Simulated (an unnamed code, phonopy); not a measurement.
## Rhodium: zero-point energy against volume, fitted and tested on a withheld row

The database entry behind the starting cell differs from later determinations by our own check (an axis about 0.2 % short against later determinations), so it need not match the best structure at ambient conditions.

System: Rhodium, 1 Rh in the cell, space group Fm-3m. From the study “Grüneisen parameters and expansion of Rh (Rhodium, Fm-3m)”.

Method: DFT PBEsol, scalar-relativistic, plane waves, PAW (unnamed code). Settings shared by all rows: cutoff 420 eV. The q-mesh is coarse, and the expansion can converge slowly with it.

Computed values, one withheld:

```csv
volume (Å³/atom),zero-point energy (meV/atom)
13.093,35.800
13.296,34.571
13.498,33.372
13.701,32.201
13.903,31.057
14.173,?
```

**Question.** Choose a law, fit it, and give the withheld zero-point energy (volume = 14.173 Å³/atom).

**Law.** The zero-point energy is half the sum of ħω, so with a mean Grüneisen parameter its logarithm is a straight line in u = ln(V/13.701). In symbols, ln E_zp = c0 + c1 u, with zero-point energy in meV/atom.

**Fit.** Least squares on 5 rows: the means are -0.0151376 for u and 3.50728 for ln E_zp; the sums about the means are Sxx = 0.002252 and Sxy = -0.00532978. So c1 = Sxy/Sxx = -2.36669 and c0 = 3.50728 − c1 × (-0.0151376) = 3.47145.

```csv
volume (Å³/atom),u,ln E_zp,computed,fit,computed − fit
13.093,-0.045391,3.5779,35.800,35.8333,-0.0333
13.296,-0.030006,3.5430,34.571,34.5520,0.0190
13.498,-0.014927,3.5077,33.372,33.3407,0.0313
13.701,0,3.4720,32.201,32.1834,0.0176
13.903,0.014636,3.4358,31.057,31.0877,-0.0307
```

The slope gives a mean γ = −c1 = 2.37, weighted by frequency.

**Prediction.** At volume = 14.173 Å³/atom, u = 0.03387, the fit gives ln E_zp = 3.3913, so the law predicts 29.7043 meV/atom. The computed value is 29.572 meV/atom, 0.1323 below the prediction (0.4 % of it). The row lies beyond the fitted rows, so this is an extrapolation.

So the prediction fails: the law follows the fitted rows but not this one.

Measured cost of this study's runs, whether or not they are used above (unnamed code, PBEsol, Rh, 1 atom, cutoff 420 eV), all on 4 threads of Arm Neoverse V1, shared host:

| run | k-mesh | q-mesh | runs | wall time |
| --- | --- | --- | --- | --- |
| SCF | 8×8×8 | – | 1 | 0.34 s |
| cell relaxation | 18×18×18 | – | 1 | 3.4 s |
| cell relaxation | 20×20×20 | – | 1 | 3.2 s |
| DFPT phonons | 20×20×20 | 4×4×4 | 6 | 2.4 to 2.6 min each |
| SCF | 20×20×20 | – | 5 | 0.87 to 1.1 s each |

[Logs are printed without paths, hosts, clocks, repeated set-up lines and the standing remarks that a program may print on its own settings, such as how far it seeks lower states.]

[Hosts, paths, dates, database ids (printed as entryN), source tags and the programs' standing remarks are cut or masked in the printed files.]

[A step with changed settings may run another functional than the one named; its input shows which.]
